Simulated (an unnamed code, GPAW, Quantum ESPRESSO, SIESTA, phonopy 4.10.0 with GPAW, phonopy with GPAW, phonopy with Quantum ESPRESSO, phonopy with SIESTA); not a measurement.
# CsPbCl3 (Pm-3m): zone-centre modes from displaced atoms, part 2 of 2

Wanted: relaxed cell and Γ modes of CsPbCl3 (Pm-3m), from more than one program.

Quantum ESPRESSO 7.5; DFT LDA, plane waves, GBRV ultrasoft pseudopotentials (first level; the others are named where they enter).

So far, highest optical zone-centre mode (no LO-TO term) (cm⁻¹): step 5 (from forces to phonons, Quantum ESPRESSO LDA (own cell)) 157; step 7 (from forces to phonons, GPAW LDA) 153; step 10 (force constants by phonopy, SIESTA LDA DZP) 155.

## Step 12: Forces on displaced atoms, GPAW LDA szp(dzp)

Atomic orbitals (szp(dzp)) on a grid make a smaller and less complete basis than plane waves.

This step: DFT LDA, scalar-relativistic, numerical atomic orbitals (szp(dzp)), GPAW PAW setups (GPAW 26.7.0).

Contents of forces.py:

```python
import os
import numpy as np
from ase.io import read, write
from gpaw import GPAW, FermiDirac
from glob import glob
from ase.parallel import parprint, world

def calculator(label):
    return GPAW(mode='lcao', basis='szp(dzp)', h=0.14, xc='LDA', kpts={'size': (4, 4, 4), 'gamma': True},
                occupations=FermiDirac(0.01), convergence={'density': 1e-7}, maxiter=200, txt=label + '.txt')

forces = []
for name in sorted(glob('POSCAR-*')):
    atoms = read(name, format='vasp')
    atoms.calc = calculator(name.replace('POSCAR', 'disp'))
    forces.append(atoms.get_forces())
    parprint(name, 'energy', round(atoms.get_potential_energy(), 6), 'eV  largest force', round(float(abs(forces[-1]).max()), 5), 'eV/A', flush=True)
if world.rank == 0:
    np.save('forces.npy', np.array(forces))
```

Contents of POSCAR:

```
Cs Pb Cl
 1.0000000000000000
     5.5226820999999990    0.0000000000000000    0.0000000000000000
     0.0000000000000000    5.5226820999999990    0.0000000000000000
     0.0000000000000000    0.0000000000000000    5.5226820999999990
 Cs  Pb  Cl 
   1   1   3
Direct
  0.0000000000000000  0.0000000000000000  0.0000000000000000
  0.5000000000000000  0.5000000000000000  0.5000000000000000
  0.5000000000000000  0.5000000000000000  0.0000000000000000
  0.0000000000000000  0.5000000000000000  0.5000000000000000
  0.5000000000000000  0.0000000000000000  0.5000000000000000
```

Contents of displace.py:

```python
import phonopy
from phonopy.interface.calculator import read_crystal_structure, write_supercells_with_displacements

cell, info = read_crystal_structure('POSCAR', interface_mode='vasp')
ph = phonopy.Phonopy(cell, supercell_matrix=[1, 1, 1], primitive_matrix='P')
ph.generate_displacements(distance=0.02)
write_supercells_with_displacements('vasp', ph.supercell, ph.supercells_with_displacements)
ph.save('phonopy_disp.yaml')
print(len(ph.supercells_with_displacements), 'displaced supercells of', len(ph.supercell), 'atoms')
```

On the command line:

```console
python displace.py
mpirun -n 4 gpaw python forces.py
```

Worked out from the results:

* net force left over, by displaced cell: 0.02383, 0.0062, 0.00414 eV/Å

The largest force components lie between 0.024 and 0.073 eV/Å. The forces don't sum to zero: up to 0.024 eV/Å is left over, a ripple of the grid that the frequencies inherit.

## Step 13: Force constants by phonopy, GPAW LDA szp(dzp)

Contents of phonons.py:

```python
import numpy as np
import phonopy

ph = phonopy.load('phonopy_disp.yaml', produce_fc=False, is_nac=False)
f = np.load('forces.npy')
ph.forces = f - f.mean(axis=1, keepdims=True)
ph.produce_force_constants()
ph.symmetrize_force_constants()
ph.run_qpoints([[0, 0, 0]])
print('THz', np.round(ph.qpoints.frequencies[0], 3))
ph.set_irreps([0, 0, 0], degeneracy_tolerance=0.05)
ph.show_irreps()
```

On the command line:

```console
python phonons.py
```

Worked out from the results:

```yaml
highest_optical_zone_centre_mode_no_lo_to_term: 179.3 cm⁻¹
lowest_optical_zone_centre_mode: -64.41 cm⁻¹
```

No LO-TO term; unit eigenvectors of the mass-weighted matrix. The modes at Γ (shares of kinetic energy by element, %) (negative means imaginary):

```tsv
mode	frequency (cm⁻¹)	symmetry	Cs %	Pb %	Cl %
1	-64.4	T2u	0	0	100
2	-64.4	T2u	0	0	100
3	-64.4	T2u	0	0	100
4	-44.3	T1u	3	11	86
5	-44.3	T1u	3	11	86
6	-44.3	T1u	3	11	86
7	0.0	T1u	30	46	24
8	0.0	T1u	30	46	24
9	0.0	T1u	30	46	24
10	47.2	T1u	67	28	4
11	47.2	T1u	67	28	4
12	47.2	T1u	67	28	4
13	179.3	T1u	0	14	86
14	179.3	T1u	0	14	86
15	179.3	T1u	0	14	86
```

Displacements in mode 1 (-64.4 cm⁻¹), the largest set to 1:
```
Cs1  0.00  0.00  0.00
Pb2  0.00  0.00  0.00
Cl3  0.37  1.00  0.00
Cl4  0.00 -1.00 -1.00
Cl5 -0.37  0.00  1.00
```

Displacements in mode 14 (179.3 cm⁻¹), the largest set to 1:
```
Cs1  0.00  0.00 -0.01
Pb2  0.00  0.06 -0.17
Cl3  0.00 -0.01  1.00
Cl4  0.00 -0.01  0.01
Cl5  0.00 -0.37  0.01
```

The highest optical mode goes from 157 cm⁻¹ in the first level to 179 cm⁻¹ in the same cell.

## Step 14: Side by side: Quantum ESPRESSO LDA GBRV ultrasoft 40 (own cell) and GPAW LDA szp(dzp)

Numbers from this step:

| Item | Value |
| --- | --- |
| root-mean-square difference | 20.25 cm⁻¹ |
| largest difference | 30.45 cm⁻¹ |

Optical modes, paired by symmetry label. Frequencies side by side, by row:

```tsv
q (reciprocal lattice)	mode	Quantum ESPRESSO LDA GBRV ultrasoft 40 (own cell) (cm⁻¹)	GPAW LDA szp(dzp) (cm⁻¹)
0 0 0	1	-38	-44.26
0 0 0	2	-38	-44.26
0 0 0	3	-38	-44.26
0 0 0	4	-33.96	-64.41
0 0 0	5	-33.96	-64.41
0 0 0	6	-33.96	-64.41
0 0 0	10	34.35	47.2
0 0 0	11	34.35	47.2
0 0 0	12	34.35	47.2
0 0 0	13	156.8	179.3
0 0 0	14	156.8	179.3
0 0 0	15	156.8	179.3
```

The largest difference on the solved modes is 30.4 cm⁻¹, 19 % of the first level's highest frequency, on a mode that goes from 34i to 64i cm⁻¹.

## Step 15: The ladder

Results are set side by side.

Optical modes at the zone centre, no LO-TO term. Levels:

```tsv
level	volume (Å³/atom)	highest (cm⁻¹)	median (cm⁻¹)	lowest optical (cm⁻¹)	imaginary modes
Quantum ESPRESSO LDA GBRV ultrasoft 40 (own cell)	33.69	156.8	0.2	-38	6
GPAW LDA 500	33.69	153.2	0.2	-37.1	6
SIESTA LDA DZP	33.69	154.8	31.7	22.8	0
GPAW LDA szp(dzp)	33.69	179.3	1.5	-64.4	6
```

The highest mode spans 153.2 to 179.3 cm⁻¹ over the rows.

## Step 16: Summary of results

```yaml
space_group_after_relaxation: Pm-3m
highest_and_lowest_optical_mode_quantum_espresso_lda_gbrv_ultrasoft_40_own_cell: 157 and -38 cm⁻¹
highest_and_lowest_optical_mode_gpaw_lda_500: 153 and -37 cm⁻¹
highest_and_lowest_optical_mode_siesta_lda_dzp: 155 and 23 cm⁻¹
highest_and_lowest_optical_mode_gpaw_lda_szp_dzp: 179 and -64 cm⁻¹
highest_optical_zone_centre_mode_no_lo_to_term_first_level: 156.8 cm⁻¹
```

**Reading.** With Quantum ESPRESSO LDA the optical modes of CsPbCl3 at the zone centre run from 38i to 157 cm⁻¹, so the structure is a saddle point at this level. Without the LO-TO term the highest polar mode is the transverse one. In the first level's cell, GPAW LDA 500 misses Quantum ESPRESSO LDA GBRV ultrasoft 40 by 1.2 %, and SIESTA LDA DZP, the farthest, misses it by 27 % of its highest frequency (root mean square). Of the further levels GPAW LDA 500 and GPAW LDA szp(dzp) stand closest, 14 % apart by the same measure. Imaginary modes count as negative numbers here; near zero a small change of the force constants moves a frequency far, so these shares overstate differences in soft modes and another measure could rank the levels otherwise. The forces of GPAW LDA szp(dzp) don't sum to zero, a ripple of the grid, which takes part in the differences above. Only Quantum ESPRESSO LDA GBRV ultrasoft 40 (own cell), GPAW LDA 500 and GPAW LDA szp(dzp) have imaginary modes at the zone centre. No LO-TO term was added to the displaced-cell results, so polar modes near Γ lack their splitting. These are harmonic frequencies at zero temperature: anharmonic shifts and linewidths and thermal expansion are left out. Spin-orbit coupling is left out, which can matter for the heavy elements here. The unnamed code's run uses PAW files made for PBE under another functional.

[Host names and launcher messages were left out of these logs when they were recorded.]

[Logs are printed without paths, hosts, clocks, repeated set-up lines and the standing remarks that a program may print on its own settings, such as how far it seeks lower states.]

[Hosts, paths, dates, database ids (printed as entryN), source tags and the programs' standing remarks are cut or masked in the printed files.]
